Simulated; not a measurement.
# Angle-resolved view of monolayer Sr2CoBr2O2

Aim: the bands that angle-resolved photoemission would see on monolayer Sr2CoBr2O2, and the vacuum level.

Program: an electronic-structure code. Level of theory: DFT, LDA+U, plane-wave PAW, default files, scalar-relativistic. Results are calculated unless marked as measured.

This is a report of a sequence of runs, with most program output left out.

### Step 1. Set-up

It takes space group I4/mmm (No. 139, tetragonal). The conventional cell has a = 4.103 Å, b = 4.103 Å, c = 17.359 Å, α = 90.00°, β = 90.00°, γ = 90.00°. Nearest to Sr lie 4 O at 2.63 Å and 4 Br at 3.20 Å. Nearest to Br lie 1 Co at 3.00 Å and 4 Sr at 3.20 Å. Nearest to Co lie 4 O at 2.05 Å and 2 Br at 3.00 Å. O has 2 Co at 2.05 Å and 4 Sr at 2.63 Å nearest. Farther neighbours and most contacts between anions are not listed.

As a file:

```cif
data_structure
_symmetry_space_group_name_H-M 'I4/mmm'
_symmetry_Int_Tables_number 139
_cell_length_a 4.1026
_cell_length_b 4.1026
_cell_length_c 17.3592
_cell_angle_alpha 90.000
_cell_angle_beta 90.000
_cell_angle_gamma 90.000
_cell_volume 292.17
loop_
_atom_site_label
_atom_site_type_symbol
_atom_site_symmetry_multiplicity
_atom_site_Wyckoff_symbol
_atom_site_fract_x
_atom_site_fract_y
_atom_site_fract_z
_atom_site_occupancy
Sr1 Sr 4 e 0.50000 0.50000 0.09476 1
Br1 Br 4 e 0.50000 0.50000 0.32744 1
Co1 Co 2 a 0.00000 0.00000 0.00000 1
O1 O 4 c 0.00000 0.50000 0.00000 1
```

### Step 2. The crystal that the slab is cut from

The crystal itself, as given and without relaxation, is the reference for what the surface changes.

Contents of input.yaml:

```yaml
crystal:
  lattice:
    - [-2.0512879551, 2.0512879551, 8.6795782593]
    - [2.0512879551, -2.0512879551, 8.6795782593]
    - [2.0512879551, 2.0512879551, -8.6795782593]
  atoms:
    - { symbol: Sr, position: [0.594756, 0.594756, 0.0] }
    - { symbol: Sr, position: [0.405244, 0.405244, 0.0] }
    - { symbol: Br, position: [0.827441, 0.827441, 0.0] }
    - { symbol: Br, position: [0.172559, 0.172559, 0.0] }
    - { symbol: Co, position: [0.0, 0.0, 0.0], spin: 2.0 }
    - { symbol: O, position: [0.5, 0.0, 0.5] }
    - { symbol: O, position: [0.0, 0.5, 0.5] }
magnetization:
  spin_polarized: true
kpoints:
  mp_grid: { grid: [10, 10, 10] }
scf:
  occupations: { method: fermi_dirac, width: 0.02 }
  n_extra_bands: 12
hamiltonian:
  xc: lda
  pseudopotentials: { kind: paw }
  hubbard: [{ species: Co, l: d, u_eff: 3.3 }]
output:
  forces: true
  stress: true
  efg: { contact_densities: true }
  dos:
    projected: true
    de: 0.05
    e_range: [-30, 12]
    nscf_kmesh: { grid: [14, 14, 14] }
```

On the command line:

```sh
> dft run input.yaml --threads 4 --pin off --max-ram 12288MiB --backend cpu --events-out ev --progress --plain --runs-dir out
```

The job ended after 4.2 min (4 threads of Intel Xeon Platinum 8488C (Sapphire Rapids), shared host; peak memory 7 GiB; 15 min of CPU time).

Numbers from this step:

```
free energy                                    : -18456.9435 eV
energy at zero smearing                        : -18456.9431 eV
smearing term TS                               : 7.59e-4 eV
Fermi energy                                   : 7.980 eV
magnetization                                  : 2.967 μB
absolute magnetization                         : 2.998 μB
site moments                                   : -8.35e-4, -8.35e-4, 0.02917, 0.02917, 2.451, 0.1106, 0.1106 μB
symmetry operations                            : 16
pressure                                       : -6.018 GPa
zero of energy                                 : Fermi level
share of occupied states in no projected shell : 0.0136 of the occupied states in the window
DOS at the Fermi level                         : 0.4771 states/eV/cell
```

Simulated valence spectra by photon energy, shown to 13 eV, since a deeper line would dwarf them at some energies; the 100 % can be that line's tail at the edge; this run's widths, added to any smearing of the DOS itself: Gaussian 0.35 eV, Lorentzian 0.1 eV plus 0.08 an eV of depth. Table of intensity by binding energy, zero at the Fermi level; values in % of the maximum within 13 eV:

```tsv
binding energy (eV)	21.2 eV	60 eV	400 eV	1486.7 eV	5950 eV
-1.0	0.934	1.39	1.50	1.13	1.12
-0.5	1.25	1.93	2.00	1.38	1.31
0.0	2.71	5.54	5.20	2.42	1.70
0.5	4.39	8.15	6.73	3.11	2.16
1.0	7.96	17.1	15.0	5.85	3.26
1.5	18.6	45.2	41.1	14.2	6.27
2.0	30.7	58.5	47.6	19.5	11.3
2.5	63.4	98.6	72.9	36.0	25.3
3.0	69.4	82.9	70.8	49.8	43.7
3.5	92.9	75.5	91.1	88.0	86.9
4.0	91.9	75.2	96.7	91.6	90.3
4.5	74.8	83.8	94.6	71.3	65.0
5.0	54.9	75.4	84.3	54.5	46.7
5.5	36.7	69.3	76.0	38.7	28.9
6.0	21.0	50.4	53.4	22.5	14.2
6.5	14.5	40.4	41.8	15.6	8.57
7.0	9.69	27.2	27.7	10.5	5.99
7.5	5.22	14.0	14.6	6.31	4.36
8.0	2.51	5.92	6.70	3.88	3.54
8.5	1.59	3.49	4.33	3.18	3.37
9.0	1.14	2.46	3.39	2.98	3.45
9.5	0.881	1.92	2.95	3.00	3.69
10.0	0.705	1.60	2.77	3.16	4.07
10.5	0.580	1.42	2.76	3.46	4.61
11.0	0.487	1.32	2.89	3.91	5.35
11.5	-	1.28	3.16	4.55	6.36
12.0	-	1.31	3.60	5.44	7.77
12.5	-	1.41	4.28	6.73	9.79
```

Recipe: projected DOS times atomic cross section and asymmetry factor (unpolarised light, 45° from the beam), occupied states only, Fermi edge at 77 K, a Lorentzian width of 0.1 eV growing by 0.08 eV per eV of binding energy, and a resolution of 0.35 eV. Curves are cut 10 eV under the photon energy, above any shell that the free atom's threshold puts out of reach, or at the lower edge of the window: 11.2 eV at 21.2 eV, 20.4 eV at 60 eV, 20.4 eV at 400 eV, 20.4 eV at 1486.7 eV and 20.4 eV at 5950 eV. Matrix elements of the solid and inelastic losses aren't modelled, nor non-dipole terms, which matter above 3 keV.

Share of each shell in the spectrum's area (%), by photon energy:

```tsv
shell	21.2 eV	60 eV	400 eV	1486.7 eV	5950 eV
Sr 4p	0.0	7.1	25.2	46.7	50.2
Br 4s	0.0	1.3	5.1	10.3	20.3
Br 4p	46.5	3.2	13.3	22.9	21.8
Co 3d	8.7	43.5	37.9	9.8	1.4
O 2s	0.0	5.6	9.8	7.4	4.6
O 2p	43.0	39.1	7.8	1.8	0.3
Sr 4d*	1.8	0.0	0.5	0.3	0.1
```

At this lattice the functional leaves a pressure of -6.0 GPa, which narrows the bands against the functional's own equilibrium. At the Fermi level the DOS is 0.48 states/eV a cell, and on the broadened curves Co 3d holds 70 % of the total there.

### Step 3. Relaxation

System of this step: Sr2CoBr2O2. The cell holds 7 atoms: 2 Br, 2 Sr, 1 Co and 2 O. Its edges and angles: a = 4.103 Å, b = 4.103 Å, c = 20.991 Å, α = 90.0°, β = 90.0°, γ = 90.0°. It derives from Sr2CoBr2O2. How the cell was made: sheets cut from a layered crystal; 1 sheet. Regions: L1, 1 atom (1 Br); L2, 1 atom (1 Sr); L3, 3 atoms (2 O and 1 Co); rest, 2 atoms (1 Sr and 1 Br). Vacuum lies along c.

The cut or typed positions aren't at rest, and spectra shift with geometry, so the relaxation comes first. A dispersion term is on. Its parameters are those fitted for PBE, a rough choice beside LDA, which binds strongly by itself.

Contents of input.yaml:

```yaml
crystal:
  lattice:
    - [4.10257591, 0.0, 0.0]
    - [0.0, 4.10257591, 0.0]
    - [0.0, 0.0, 20.9909573794]
  atoms:
    - { symbol: Br, position: [0.5, 0.5, 0.642703291] }
    - { symbol: Sr, position: [0.0, 0.0, 0.578361563] }
    - { symbol: Co, position: [0.5, 0.5, 0.5], spin: 2.0 }
    - { symbol: O, position: [0.5, 0.0, 0.5] }
    - { symbol: O, position: [0.0, 0.5, 0.5] }
    - { symbol: Sr, position: [0.0, 0.0, 0.421638437] }
    - { symbol: Br, position: [0.5, 0.5, 0.357296709] }
magnetization:
  spin_polarized: true
kpoints:
  mp_grid: { grid: [6, 6, 1] }
scf:
  occupations: { method: fermi_dirac, width: 0.02 }
  n_extra_bands: 8
hamiltonian:
  xc: lda
  pseudopotentials: { kind: paw }
  dispersion: d3bj
  hubbard: [{ species: Co, l: d, u_eff: 3.3 }]
output:
  forces: true
  write_potential: true
  volumetric_format: []
relax:
  f_tol: 0.03
  max_steps: 45
```

Elapsed: 68 s, on 4 threads; peak memory 1.5 GiB.

Relaxation path:

```tsv
step	energy less that of the first step (eV)	largest force component (eV/Å)
1	0.0000	0.5879
2	-0.0348	1.3875
3	-0.1811	0.1408
4	-0.1878	0.0157
5	-0.1878	0.0157
5	-0.1878	0.0157
```

The atoms that moved most (Å):

```tsv
atom	dx	dy	dz	length
Br1	0.000	0.000	-0.235	0.235
Br7	0.000	0.000	0.235	0.235
Sr2	0.000	0.000	-0.098	0.098
Sr6	0.000	0.000	0.098	0.098
```

This step gave:

- free energy: -18458.2454 eV
- Fermi energy: 0.9130 eV
- magnetization: 2.944 μB
- absolute magnetization: 2.990 μB
- site moments: 0.03368, -7.84e-4, 2.438, 0.1083, 0.1083, -7.84e-4, 0.03368 μB
- work function, upper face: 4.110 eV
- work function, lower face: 4.110 eV

The relaxation ends 27 meV an atom lower, with a largest force component of 0.016 eV/Å.

### Step 4. Layer-resolved bands, DOS and potential

The main run: bands along the zone's path, the projected DOS and the planar potential.

Contents of input.yaml:

```yaml
crystal:
  lattice:
    - [4.10257591, 0.0, 0.0]
    - [0.0, 4.10257591, 0.0]
    - [0.0, 0.0, 20.9909573794]
  atoms:
    - { symbol: Br, position: [0.5, 0.5, 0.6314991451] }
    - { symbol: Sr, position: [0.0, 0.0, 0.5737164968] }
    - { symbol: Co, position: [0.5, 0.5, 0.5], spin: 2.0 }
    - { symbol: O, position: [0.5, 0.0, 0.5] }
    - { symbol: O, position: [0.0, 0.5, 0.5] }
    - { symbol: Sr, position: [0.0, 0.0, 0.4262835032] }
    - { symbol: Br, position: [0.5, 0.5, 0.3685008549] }
magnetization:
  spin_polarized: true
kpoints:
  mp_grid: { grid: [6, 6, 1] }
scf:
  occupations: { method: fermi_dirac, width: 0.02 }
  n_extra_bands: 10
hamiltonian:
  xc: lda
  pseudopotentials: { kind: paw }
  hubbard: [{ species: Co, l: d, u_eff: 3.3 }]
output:
  forces: true
  write_potential: true
  volumetric_format: []
  efg: { contact_densities: true }
  dos:
    projected: true
    de: 0.05
    e_range: [-30, 12]
    method: { smearing: { sigma: 0.12, scheme: gaussian } }
  eigenstates:
    kpoints:
      - [0.5, 0.5, 0.0]
      - [0.475, 0.475, 0.0]
      - [0.45, 0.45, 0.0]
      - [0.425, 0.425, 0.0]
      - [0.4, 0.4, 0.0]
      - [0.375, 0.375, 0.0]
      # [... 40 more points ...]
      - [0.5, 0.42857143, 0.0]
      - [0.5, 0.46428571, 0.0]
    e_range: [-8.0, 6.0]
    unfold:
      supercell_matrix: [[1, 0, 0], [0, 1, 0], [0, 0, 1]]
      layers:
        axis: 3
        edges: [0.177942, 0.451307, 0.451407, 0.548592, 0.548692, 0.822057]
```

Wall time 50 s (4 threads); peak memory 1.6 GiB; 3 min of CPU time.

This step gave:

```yaml
free_energy: -18456.8478 eV
fermi_energy: 0.9133 eV
site_moments: 0.03368, -7.83e-4, 2.438, 0.1083, 0.1083, -7.83e-4, 0.03368 μB
share_of_occupied_states_in_no_projected_shell: 0.0138 of the occupied states in the window
dos_at_the_fermi_level: 0.2159 states/eV/cell
work_function_upper_face: 4.109 eV
work_function_lower_face: 4.109 eV
```

A(k,E), total, spin up over k along the path and E. Zero: Fermi level.

Values in eV⁻¹, 12 rows by 16 columns, each cell a mean:
```
2.2 2.6 1.6 2.8 3.5 3.4 3.3 3.5 3.0 2.5 1.6 1.9 2.9 3.8 3.1 2.2
0.9 1.0 1.6 1.9 3.1 3.0 2.4 2.7 3.1 2.8 2.4 1.7 1.2 1.0 1.0 0.9
0.0 0.0 0.1 0.1 0.2 1.1 2.0 1.5 0.5 0.1 0.3 0.4 0.1 0.1 0.0 0.0
0.1 0.0 0.0 0.0 0.0 0.0 0.1 0.1 0.0 0.0 0.0 0.0 0.0 0.0 0.0 0.1
1.0 1.0 0.3 0.0 0.0 0.0 0.0 0.0 0.0 0.0 0.0 0.0 0.0 0.1 1.0 1.0
0.1 0.1 0.8 0.7 0.1 0.1 0.1 0.1 0.1 0.1 0.1 0.1 0.7 0.8 0.1 0.1
3.2 3.3 2.8 2.5 2.5 1.7 1.1 1.4 1.9 2.0 2.1 2.0 1.8 2.7 3.5 3.2
1.1 1.5 2.0 2.6 3.5 5.2 6.4 5.8 4.5 4.4 5.0 5.2 4.0 2.1 1.4 1.1
4.4 4.7 4.4 4.6 4.5 4.0 3.7 4.3 4.9 4.4 3.1 2.8 3.2 3.9 4.5 4.4
2.7 2.8 2.8 2.9 3.2 3.8 3.9 3.6 2.8 2.6 3.7 3.7 3.4 3.2 3.0 2.7
1.0 1.2 1.7 3.0 2.7 1.9 1.4 1.6 2.4 2.2 2.1 2.2 2.2 2.2 1.3 1.0
2.0 2.0 1.6 0.2 0.1 0.1 0.0 0.0 0.1 0.7 1.0 0.9 0.9 1.0 1.9 2.0
```
Columns: k along the path (Å⁻¹) from 0 to 2.61; rows upwards: E (eV) from -7.7 to 4.47.

A(k,E), total, spin dn over k along the path and E. Zero: Fermi level.

Ten even steps from '_' (0.0 eV⁻¹) to '@' (9.8 eV⁻¹), each cell a mean:
```
::::----..::==--==----::::::--::::::--..______..==++++::::::
::::::......__::::....::::::..........::----====--::....::::
--::::::..::::..--==..........--------::....______....::----
______............::==------==--::....................______
__________....______....::....________________....__________
..............::::::..............::..::::::::::............
..............____..::......::......::::--::................
______________......__________......________________________
______________________........______________________________
____________________________________________________________
--------::..________________________..............::--------
__________::----::____________......__________......________
................--==**######**==::::::::::::..______........
__________..::::::==::......::==++==--::::::::----..________
..::----==----------==######++====------========--------::..
++******++**++****++--..__..--====++++++++++++****####****++
@@%%##**++++==--::--========--------==--------::::--==**%%@@
________......::::----::::::::------::..____..::::::::______
____________....____________________..::--::--::____________
______......____________________________________......______
......________________________________________________......
____________________________________________________________
```
Columns: k along the path (Å⁻¹) from 0 to 2.61; rows upwards: E (eV) from -7.7 to 4.47.

A(k,E), top over k along the path and E. Zero: Fermi level.

Values in eV⁻¹, 12 rows by 16 columns, each cell a mean:
```
1.9 2.2 1.2 2.1 2.4 2.0 1.8 2.0 1.8 1.9 1.4 1.8 2.6 3.2 2.4 1.8
0.8 0.8 1.2 1.6 2.6 2.5 1.8 2.2 2.7 2.3 2.1 1.4 0.9 0.8 0.8 0.8
0.1 0.1 0.1 0.1 0.1 0.8 1.7 1.2 0.4 0.1 0.3 0.4 0.2 0.1 0.1 0.1
0.1 0.1 0.1 0.1 0.1 0.1 0.1 0.1 0.1 0.1 0.1 0.1 0.1 0.1 0.1 0.1
0.0 0.0 0.0 0.0 0.0 0.0 0.0 0.0 0.0 0.0 0.0 0.0 0.0 0.0 0.0 0.0
0.1 0.1 0.1 0.0 0.0 0.0 0.0 0.0 0.0 0.0 0.1 0.1 0.1 0.1 0.1 0.1
0.4 0.4 0.4 0.5 0.5 0.5 0.5 0.5 0.5 0.5 0.4 0.4 0.3 0.4 0.4 0.4
0.2 0.3 0.5 0.8 1.3 2.0 2.8 2.4 1.7 1.6 1.7 1.7 1.3 0.6 0.3 0.2
4.1 4.0 3.8 3.9 3.4 2.8 2.0 2.4 3.1 3.0 2.2 2.2 2.8 3.4 4.0 4.1
1.3 1.2 1.1 0.9 0.9 1.0 1.0 1.0 0.9 1.0 1.6 1.5 1.5 1.4 1.2 1.3
0.1 0.2 0.2 0.2 0.2 0.2 0.2 0.2 0.2 0.2 0.3 0.4 0.4 0.3 0.2 0.1
0.1 0.1 0.1 0.0 0.0 0.0 0.0 0.0 0.0 0.0 0.0 0.0 0.0 0.0 0.1 0.1
```
Columns: k along the path (Å⁻¹) from 0 to 2.61; rows upwards: E (eV) from -7.7 to 4.47.

A(k,E), middle over k along the path and E. Zero: Fermi level.

Values in eV⁻¹, 12 rows by 16 columns, each cell a mean:
```
0.7 1.0 0.8 1.2 1.1 0.8 0.8 0.8 0.7 0.7 0.4 0.4 0.7 1.3 1.1 0.7
1.4 1.3 0.9 0.6 0.9 0.9 1.0 0.9 1.0 0.7 0.7 0.6 0.5 0.7 1.3 1.4
0.4 0.3 0.8 1.0 0.4 0.4 0.6 0.5 0.2 0.3 0.8 0.9 1.0 0.9 0.3 0.4
1.2 1.4 1.6 1.5 1.6 1.8 1.6 1.7 1.7 2.1 2.2 2.0 1.6 1.7 1.5 1.2
1.0 1.0 0.3 0.1 0.7 0.9 1.0 1.0 0.9 0.3 0.1 0.1 0.1 0.2 1.0 1.0
2.1 1.8 2.2 0.9 0.1 0.1 0.1 0.1 0.1 0.5 0.9 1.1 1.5 1.8 1.9 2.0
3.6 3.5 2.9 3.6 3.8 3.7 3.7 3.7 3.1 2.7 2.4 2.4 2.3 2.9 3.7 3.6
1.1 1.7 2.6 3.7 4.3 4.3 4.4 4.4 5.0 4.8 4.8 4.9 4.3 2.9 1.6 1.1
2.7 3.1 3.0 3.3 3.0 3.0 3.0 3.4 3.5 3.8 3.4 3.3 3.3 3.0 3.1 2.7
2.9 2.8 2.6 2.5 3.3 4.5 4.7 4.4 3.7 3.0 3.2 2.9 2.5 2.4 2.7 2.9
1.0 1.6 2.3 3.3 2.5 1.5 1.1 1.3 2.1 1.8 1.8 2.0 2.4 2.7 1.7 1.0
2.6 2.1 1.5 0.2 0.1 0.0 0.0 0.0 0.1 0.6 1.0 0.9 0.8 1.0 2.0 2.6
```
Columns: k along the path (Å⁻¹) from 0 to 2.61; rows upwards: E (eV) from -7.7 to 4.47.

Peaks of A(k,E) at the labelled points: for each region the eleven nearest the zero at most, each over 6 % of that point's highest, and the highest may be left out; weight and spread sum the levels within three half widths or 0.3 eV, so near peaks share levels. Peaks of the spectral function, the first 40 of 99 rows:

```tsv
point	weight on	E (eV)	A (1/eV)	weight near the peak	rms spread of levels (eV)
M	total	-3.8	8.198	3	0.072
M	total	-3.06	6.662	1	0
M	total	-2.48	7.122	3	0.112
M	total	-2.22	10.96	5	0.139
M	total	-2.1	14.48	4	0.077
M	total	-1.16	12.68	2	0
M	total	0.14	6.455	1	0
M	total	1.08	6.501	1	0
M	total	1.46	6.515	1	0
M	total	3.34	12.29	3	0.049
M	total	3.72	13.13	2	0.003
M	top	-4.52	12.85	4.059	0.161
M	top	-4.34	6.901	3.769	0.147
M	top	-4.22	5.337	3.177	0.186
M	top	-4.16	4.914	2.189	0.137
M	top	-3.96	3.251	1.736	0.162
M	top	-3.8	2.918	0.782	0.077
M	top	-2.2	1.946	0.405	0.078
M	top	3.34	4.34	0.793	0.023
M	top	3.72	6.23	0.962	0.003
M	top	4.12	3.07	0.75	0.046
M	top	4.2	3.058	0.75	0.046
M	middle	-3.96	7.979	1.526	0.082
M	middle	-3.82	2.396	1.436	0.056
M	middle	-3.06	6.111	0.935	0
M	middle	-2.48	6.662	2.347	0.11
M	middle	-2.26	8.268	4.188	0.148
M	middle	-2.1	12.76	3.228	0.081
M	middle	-1.16	12.05	1.906	0
M	middle	0.14	6.396	0.994	0
M	middle	1.08	6.253	0.968	0
M	middle	1.46	5.091	0.781	0
M	middle	3.24	6.921	1.413	0.046
Γ	total	-2.64	20.74	8	0.113
Γ	total	-2.58	19.41	8	0.113
Γ	total	-2.44	15.82	7	0.093
Γ	total	-0.12	6.473	1	0
Γ	total	0.68	6.35	1	0
Γ	total	1.24	6.393	1	0
Γ	total	1.88	7.535	2	0.063
```

The DOS has structure finer than the step of the table below, so its rows give means over 1 eV, whole bins alone (the curve runs from -20.9 to 4.28 eV). Peaks (eV: height): total -16.8: 12.2, -15.6: 12.5, -4.4: 12.6, -3.9: 10.6; Br 4p -5.6: 1.99, -4.4: 8.13, -3.9: 7.28, -2.6: 1.72; O 2p -5.8: 1.76, -4.4: 2.72, -3.3: 3.01, -2.7: 4.69; Co 3d -5.7: 2.79, -4.6: 1.77, -2.5: 1.76, 1.4: 3.03; Sr 4d* 2.8: 2.58, 3.4: 2.84, 3.9: 3.27.

* holds the states left over by the projection beside any projected weight of its own, shared among the starred shells. Table of DOS by E, zero at the Fermi level; means over each step; 7 of 12 lines; values in states/eV/cell:

```tsv
E (eV)	total	Br 4p	O 2p	Co 3d	Sr 4d*	Sr 5s	Co 4s
-20	3.0e-5	0	0	0	0	2.2e-6	2.7e-6
-19	2.31	0.00810	0.00605	0.0171	0	0.101	0.135
-18	2.18	0.00865	0.0297	0.0258	0	0.0193	0.0102
-17	8.48	0.0456	0.0803	0.0213	0	0.0993	0.00805
-16	6.20	0.0112	0.00699	0.0283	0	0.120	0.0276
-15	0.829	2.6e-4	6.0e-4	0.00159	0	0.0130	0.00754
-14	0	0	0	0	0	0	0
-13	0	0	0	0	0	0	0
-12	0	0	0	0	0	0	0
-11	0	0	0	0	0	0	0
-10	0	0	0	0	0	0	0
-9	0	0	0	0	0	0	0
-8	0.0118	2.9e-4	0.00570	0.00400	2.8e-5	0	0.00171
-7	1.30	0.0339	0.536	0.597	0.00575	0.00722	0.104
-6	3.68	0.650	1.00	1.67	0.0350	0.0703	0.169
-5	5.81	2.37	1.68	1.26	0.0917	0.215	0.0444
-4	9.92	6.31	1.88	1.27	0.160	0.0827	0.0198
-3	5.93	1.44	3.33	0.875	0.115	0.0431	0.00370
-2	3.25	0.444	1.57	1.11	0.0483	0.0152	0.0162
-1	0.966	0.0244	0.442	0.465	0.0125	0.00319	0.00574
0	0.403	5.5e-4	0.107	0.282	0.00770	2.4e-4	5.8e-4
1	1.99	0.0854	0.110	1.67	0.0317	0.0124	0.0415
2	0.911	0.0252	0.0799	0.390	0.149	0.111	0.0325
3	4.29	0.0576	0.136	0.144	2.00	0.765	0.0682
```

Simulated valence spectra by photon energy, shown to 13 eV, since a deeper line would dwarf them at some energies; the 100 % can be that line's tail at the edge; this run's widths, added to any smearing of the DOS itself: Gaussian 0.2 eV, Lorentzian 0.1 eV plus 0.03 an eV of depth. The intensity by binding energy, zero at the Fermi level; values in % of the maximum within 13 eV:

```tsv
binding energy (eV)	21.2 eV	100 eV	1486.7 eV	8047.8 eV	9251.7 eV
-1	0.466	0.837	0.517	0.499	0.506
0	1.33	4.30	1.40	0.789	0.784
1	4.77	14.4	3.82	1.63	1.59
2	24.9	63.7	18.4	9.13	8.97
3	52.7	74.6	29.7	22.6	22.4
4	94.7	82.5	96.5	96.5	96.5
5	45.7	73.1	42.3	36.1	36.2
6	23.2	72.4	23.8	13.9	13.9
7	10.1	35.2	9.37	4.55	4.57
8	1.28	3.47	1.75	1.64	1.67
9	0.563	1.37	1.25	1.52	1.57
10	0.346	0.893	1.28	1.76	1.83
11	0.239	0.735	1.56	2.30	2.40
12	-	0.740	2.16	3.36	3.52
```

[end of part 1 of 2]

[Logs are printed without paths, hosts, clocks, repeated set-up lines and the standing remarks that a program may print on its own settings, such as how far it seeks lower states.]

[Hosts, paths, dates, database ids (printed as entryN), source tags and the programs' standing remarks are cut or masked in the printed files.]

[Maps of the electrostatic potential energy from the program leave out the sawtooth potential of an applied field or a dipole correction, so their vacuum need not be flat; work functions include it.]
